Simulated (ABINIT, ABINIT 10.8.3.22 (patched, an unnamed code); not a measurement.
## BAs (F-43m): one start, several treatments of the self-energy

Wanted: the gap of BAs (F-43m) under several approximations, with cost.

Program: ABINIT 10.8.3.22 (patched build). Level of theory: LDA and many-body steps on it, plane waves. Results are calculated unless marked as measured.

**Experimental background.**

- Gap 1.82 eV: indirect gap from Tauc plot of optical absorption; UV-visible absorption, indirect Tauc plot; 300 K; bulk crystal (three thin as-grown single crystals with the same absorption edge) (“Photoluminescence mapping and time-domain thermo-photoluminescence for rapid imaging and measurement of thermal conductivity of boron arsenide”, 2019, arxiv:1910.07149).

- Gap 4.12 eV: direct gap from square of absorption coefficient, average of two samples; spectroscopic ellipsometry; 300 K; bulk crystal (CVT-grown opaque bulk crystals) (“Optical properties of cubic boron arsenide”, 2019, arxiv:1911.04914).

- Gap 2.02 eV: indirect gap from square root of absorption coefficient, average of three samples; transmission and reflection spectroscopy; 300 K; bulk crystal (CVT-grown platelets about 10 um thick) (“Optical properties of cubic boron arsenide”, 2019, arxiv:1911.04914).

Report form: the programs' logs are mostly left out.

**1. Starting point**

It takes space group F-43m (No. 216, cubic). The conventional cell has a = 4.777 Å, b = 4.777 Å, c = 4.777 Å, α = 90.00°, β = 90.00°, γ = 90.00°. Nearest to B lie 4 As at 2.07 Å. As has 4 B at 2.07 Å nearest. Farther neighbours are not listed.

The cell and positions come from the Crystallography Open Database and are kept as given unless a step says otherwise.

**2. Empty states on the mesh, 4×4×4 mesh, 98 bands**

This step: ABINIT 10.8.3.22 (patched build); DFT, LDA, plane waves, norm-conserving pseudopotentials.

The sums over transitions need many empty states on a uniform mesh; this step solves for them.

Input file run.abi:

```
acell 3*1.0 Angstrom
rprim 
  -0.000000000000 2.388500000000 2.388500000000
  2.388500000000 -0.000000000000 2.388500000000
  2.388500000000 2.388500000000 -0.000000000000
ntypat 2
znucl 5 33
natom 2
typat 1 2
xred 
  0.000000000000 0.000000000000 0.000000000000
  0.250000000000 0.250000000000 0.250000000000
pp_dirpath "pseudos"
pseudos "B.upf, As.upf"
ecut 34
ngkpt 4 4 4
nshiftk 1
shiftk 0 0 0
kptopt 1
chksymbreak 0
iscf -2
irdden 1
istwfk *1
nband 98
nbdbuf 8
tolwfr 1e-09
nstep 60
prtvol 0
indata_prefix "in"
outdata_prefix "out"
tmpdata_prefix "tmp"
```

On the command line:

```
> abinit run.abi > log
```

Elapsed: 33 s, on 1 MPI rank of Arm Neoverse V1, shared host; peak memory 0.08 GiB.

Numbers from this step:

| Item | Value |
| --- | --- |
| gap | 1.352 eV |
| k of the valence top | 0, 0, 0 |
| k of the conduction bottom | 0.5, 0.5, 0 |
| least direct gap | 3.265 eV |
| k points computed | 8 |
| lowest point of the top converged band, above the valence top | 104.1148 eV |

On this mesh the gap is 1.352 eV.

The density comes from a self-consistent run that is not shown.

**3. Screening, 4×4×4 mesh, 42 bands, screening to 141.5 eV**

The RPA dielectric matrix is built and inverted for each q.

This step: RPA screening on LDA, plane waves, norm-conserving pseudopotentials.

Changes to run.abi since step 2:

```diff
@@ -20,10 +20,11 @@
 chksymbreak 0
-iscf -2
-irdden 1
 istwfk *1
-nband 98
-nbdbuf 8
-tolwfr 1e-09
-nstep 60
-prtvol 0
+occopt 1
+irdwfk 1
+optdriver 3
+nband 42
+ecuteps 5.2
+inclvkb 2
+awtr 1
+symchi 1
 indata_prefix "in"
```

On the command line:

```
> abinit run.abi > log
```

The job ended after 12 s (1 MPI rank; peak memory 0.14 GiB).

This step gave:

```yaml
eps_infinity_with_local_fields_on_this_mesh_along_the_program_s_q_direction: 14.10
the_same_without_local_fields: 15.46
plasma_frequency: 30.18 eV
plane_waves_in_the_screening_matrix: 113
```

Local fields lower ε∞ by 9 %. On a Γ-centred mesh this coarse the value itself is usually too large, while a short band sum pulls it down.

**4. G0W0, Godby-Needs plasmon pole**

The self-energy is evaluated for the states that the input lists, and the levels follow from it, in one-shot runs by the linearised quasiparticle equation.

This step: G0W0 on LDA, plane waves, norm-conserving pseudopotentials.

Changes to run.abi since step 3:

```diff
@@ -23,8 +23,17 @@
 irdwfk 1
-optdriver 3
+optdriver 4
 nband 42
+gwcalctyp 0
+ecutsigx 34
+symsigma 1
+nkptgw 2
+kptgw 
+  0.0000000000 0.0000000000 0.0000000000
+  0.5000000000 0.5000000000 0.0000000000
+bdgw 
+  7 12
+  8 11
 ecuteps 5.2
-inclvkb 2
-awtr 1
-symchi 1
+irdscr 1
+ppmodel 1
 indata_prefix "in"
```

On the command line:

```
> abinit run.abi > log
```

Wall time 5.3 s (1 MPI rank); peak memory 0.15 GiB.

This step gave:

| Property | Result |
| --- | --- |
| G0W0 gap on the points computed | 2.282 eV |
| starting gap on the mesh | 1.352 eV |
| k of the valence top | 0, 0, 0 |
| k of the conduction bottom | 0.5, 0.5, 0 |
| Z at the valence top | 0.806 |
| Z at the conduction bottom | 0.82 |
| least direct G0W0 gap on the computed points | 4.11 eV |

The gap on the mesh goes from 1.35 eV to 2.28 eV, a correction of +0.93 eV.

**5. G0W0, Hybertsen-Louie plasmon pole**

Changes to run.abi since step 4:

```diff
@@ -37,3 +37,3 @@
 irdscr 1
-ppmodel 1
+ppmodel 2
 indata_prefix "in"
```

On the command line:

```
> abinit run.abi > log
```

Elapsed: 5.8 s, on 1 MPI rank; peak memory 0.15 GiB.

Numbers from this step:

```
G0W0 gap on the points computed              : 2.3 eV
starting gap on the mesh                     : 1.352 eV
k of the valence top                         : 0, 0, 0
k of the conduction bottom                   : 0.5, 0.5, 0
Z at the valence top                         : 0.856
Z at the conduction bottom                   : 0.862
least direct G0W0 gap on the computed points : 4.235 eV
```

Against G0W0 in ABINIT (4×4×4 mesh, 42 bands, screening to 141.5 eV, Godby-Needs plasmon pole), the gap moves by +0.018 eV.

**6. G0W0, von der Linden-Horsch plasmon pole**

Changes to run.abi since step 5:

```diff
@@ -37,3 +37,3 @@
 irdscr 1
-ppmodel 2
+ppmodel 3
 indata_prefix "in"
```

On the command line:

```
> abinit run.abi > log
```

Wall time 3.5 s (1 MPI rank); peak memory 0.14 GiB.

This step gave:

```
G0W0 gap on the points computed              : 2.285 eV
starting gap on the mesh                     : 1.352 eV
k of the valence top                         : 0, 0, 0
k of the conduction bottom                   : 0.5, 0.5, 0
least direct G0W0 gap on the computed points : 4.220 eV
```

Against G0W0 in ABINIT (4×4×4 mesh, 42 bands, screening to 141.5 eV, Godby-Needs plasmon pole), the gap moves by +0.003 eV.

**7. One-shot COHSEX**

This step: one-shot COHSEX on LDA, plane waves, norm-conserving pseudopotentials.

Changes to run.abi since step 6:

```diff
@@ -25,3 +25,3 @@
 nband 42
-gwcalctyp 0
+gwcalctyp 7
 ecutsigx 34
@@ -37,3 +37,2 @@
 irdscr 1
-ppmodel 3
 indata_prefix "in"
```

On the command line:

```
> abinit run.abi > log
```

Wall time 2.5 s (1 MPI rank); peak memory 0.14 GiB.

Numbers from this step:

- quasiparticle gap on the points computed: 2.855 eV
- starting gap on the mesh: 1.352 eV
- k of the valence top: 0, 0, 0
- k of the conduction bottom: 0.5, 0.5, 0
- least direct quasiparticle gap on the computed points: 4.685 eV

Against G0W0 in ABINIT (4×4×4 mesh, 42 bands, screening to 141.5 eV, Godby-Needs plasmon pole), the gap moves by +0.573 eV.

**8. One-shot Hartree-Fock**

This step: one-shot Hartree-Fock on LDA, plane waves, norm-conserving pseudopotentials.

Changes to run.abi since step 7:

```diff
@@ -24,4 +24,4 @@
 optdriver 4
-nband 42
-gwcalctyp 7
+nband 13
+gwcalctyp 5
 ecutsigx 34
@@ -35,4 +35,4 @@
   8 11
-ecuteps 5.2
-irdscr 1
+ixc_sigma 40
+fftgw 31
 indata_prefix "in"
```

On the command line:

```
> abinit run.abi > log
```

Elapsed: 2.3 s, on 1 MPI rank; peak memory 0.13 GiB.

This step gave:

```yaml
quasiparticle_gap_on_the_points_computed: 7.963 eV
starting_gap_on_the_mesh: 1.352 eV
k_of_the_valence_top: 0, 0, 0
k_of_the_conduction_bottom: 0.5, 0.5, 0
least_direct_quasiparticle_gap_on_the_computed_points: 9.719 eV
```

Against G0W0 in ABINIT (4×4×4 mesh, 42 bands, screening to 141.5 eV, Godby-Needs plasmon pole), the gap moves by +5.681 eV.

**9. Screening, 4×4×4 mesh, 42 bands, screening to 141.5 eV**

This step: RPA screening on LDA, plane waves, norm-conserving pseudopotentials.

Changes to run.abi since step 8:

```diff
@@ -23,16 +23,14 @@
 irdwfk 1
-optdriver 4
-nband 13
-gwcalctyp 5
-ecutsigx 34
-symsigma 1
-nkptgw 2
-kptgw 
-  0.0000000000 0.0000000000 0.0000000000
-  0.5000000000 0.5000000000 0.0000000000
-bdgw 
-  7 12
-  8 11
-ixc_sigma 40
-fftgw 31
+optdriver 3
+nband 42
+ecuteps 5.2
+inclvkb 2
+awtr 1
+symchi 1
+gwcalctyp 2
+nfreqre 16
+freqremax 40 eV
+nfreqim 8
+spmeth 1
+nomegasf 120
 indata_prefix "in"
```

On the command line:

```
> abinit run.abi > log
```

Wall time 18 s (1 MPI rank); peak memory 0.17 GiB.

Numbers from this step:

```yaml
eps_infinity_with_local_fields_on_this_mesh_along_the_program_s_q_direction: 14.20
the_same_without_local_fields: 15.58
plasma_frequency: 30.18 eV
plane_waves_in_the_screening_matrix: 113
```

**10. G0W0, contour deformation**

This step: G0W0 on LDA, plane waves, norm-conserving pseudopotentials.

Changes to run.abi since step 9:

```diff
@@ -23,14 +23,16 @@
 irdwfk 1
-optdriver 3
+optdriver 4
 nband 42
+gwcalctyp 2
+ecutsigx 34
+symsigma 1
+nkptgw 2
+kptgw 
+  0.0000000000 0.0000000000 0.0000000000
+  0.5000000000 0.5000000000 0.0000000000
+bdgw 
+  7 12
+  8 11
 ecuteps 5.2
-inclvkb 2
-awtr 1
-symchi 1
-gwcalctyp 2
-nfreqre 16
-freqremax 40 eV
-nfreqim 8
-spmeth 1
-nomegasf 120
+irdscr 1
 indata_prefix "in"
```

On the command line:

```
> abinit run.abi > log
```

Elapsed: 4.1 s, on 1 MPI rank; peak memory 0.18 GiB.

Numbers from this step:

- G0W0 gap on the points computed: 2.271 eV
- starting gap on the mesh: 1.352 eV
- k of the valence top: 0, 0, 0
- k of the conduction bottom: 0.5, 0.5, 0
- least direct G0W0 gap on the computed points: 4.101 eV

Against G0W0 in ABINIT (4×4×4 mesh, 42 bands, screening to 141.5 eV, Godby-Needs plasmon pole), the gap moves by −0.011 eV.

**11. Side by side**

Times are wall times on 1 MPI rank of Arm Neoverse V1, shared host, good to a factor of about two. A run's time includes the screening step that it read.

```csv
run,mesh,bands,screening cutoff (eV),DFT gap (eV),gap on the mesh (eV),direct (eV),ε∞ used,time
"G0W0, Godby-Needs plasmon pole",4×4×4,42,141.5,1.352,2.282,4.110,14.10,18 s
"G0W0, Hybertsen-Louie plasmon pole",4×4×4,42,141.5,1.352,2.300,4.235,14.10,18 s
"G0W0, von der Linden-Horsch plasmon pole",4×4×4,42,141.5,1.352,2.285,4.220,14.10,16 s
one-shot COHSEX,4×4×4,42,141.5,1.352,2.855,4.685,14.10,15 s
one-shot Hartree-Fock,4×4×4,-,-,1.352,7.963,9.719,-,2.3 s
"G0W0, contour deformation",4×4×4,42,141.5,1.352,2.271,4.101,14.20,22 s
```

**12. What came out**

```yaml
g0w0_godby_needs_plasmon_pole: 2.282 eV
g0w0_hybertsen_louie_plasmon_pole: 2.300 eV
g0w0_von_der_linden_horsch_plasmon_pole: 2.285 eV
one_shot_cohsex: 2.855 eV
one_shot_hartree_fock: 7.963 eV
g0w0_contour_deformation: 2.271 eV
known_limits: not at the basis limit; exchange with frozen shells missing; no spin-orbit coupling; coarse k mesh
```

**Reading.** G0W0, Hybertsen-Louie plasmon pole: +0.018 eV against G0W0, Godby-Needs plasmon pole. G0W0, von der Linden-Horsch plasmon pole: +0.003 eV against G0W0, Godby-Needs plasmon pole. One-shot COHSEX: +0.573 eV against G0W0, Godby-Needs plasmon pole. One-shot Hartree-Fock: +5.681 eV against G0W0, Godby-Needs plasmon pole. G0W0, contour deformation: −0.011 eV against G0W0, Godby-Needs plasmon pole. Bare exchange alone opens the gap to 7.96 eV; against G0W0, correlation takes back 5.68 eV. Static COHSEX lies above G0W0: it lacks the factor Z and overstates the Coulomb hole of the filled states. Against experiment, by G0W0, Godby-Needs plasmon pole: the gap of 2.28 eV lies +0.46 eV from the measured 1.82 eV (indirect, 300 K, 2019); the direct gap of 4.11 eV lies −0.01 eV from the measured 4.12 eV (direct, 300 K, 2019); the gap of 2.28 eV lies +0.26 eV from the measured 2.02 eV (indirect, 300 K, 2019). An exciton line or allowed optical edge lies below the quasiparticle gap by the binding energy; a forbidden edge can push the onset above it. These are gaps on the mesh, at modest bands and cutoff. The calculation has static nuclei and no excitons; a measured gap holds zero-point and thermal motion, which mostly lowers it. Bands and cutoff are finite, so the gap is not at the basis limit. The miss can reach some tenths of an eV and take either sign; the mesh is an error of its own. In the G0W0 runs levels were corrected at 2 k points alone, so a gap called «on the mesh» is the least over those, and an edge elsewhere would be missed. A denser mesh or path gives a starting gap of 1.16 eV: the GW mesh misses a band edge, so its gaps are not the fundamental one. The 4×4×4 mesh is coarse for this cell, which bears on the long-range parts of exchange and screening. The norm-conserving file of at least one element keeps a d shell over frozen s and p shells of the same row. Exchange with those shells is missing from the self-energy, an error of 0.3 to 0.9 eV in cases checked, whose sign depends on which edge lies on those atoms. The many-body steps are scalar-relativistic: spin-orbit coupling is not in them.

[Paths, hosts, dates, memory and timing lines, banners, echoed tables and standing remarks are left out of the program output.]

[Logs are printed without paths, hosts, clocks, repeated set-up lines and the standing remarks that a program may print on its own settings, such as how far it seeks lower states.]

[Runs of the session that timed out or met a known fault of the program may be left out.]

[Hosts, paths, dates, database ids (printed as entryN), source tags and the programs' standing remarks are cut or masked in the printed files.]

[G0W0 gaps are taken among the corrected bands and points alone; a level outside them can change the order at an edge.]

[Where the unnamed code stands beside ABINIT at settings called matched, ABINIT's density can come from a denser mesh and the files from another edition; pairs whose starting gaps differed by over 0.03 eV were left out, so agreement reads better than it is.]
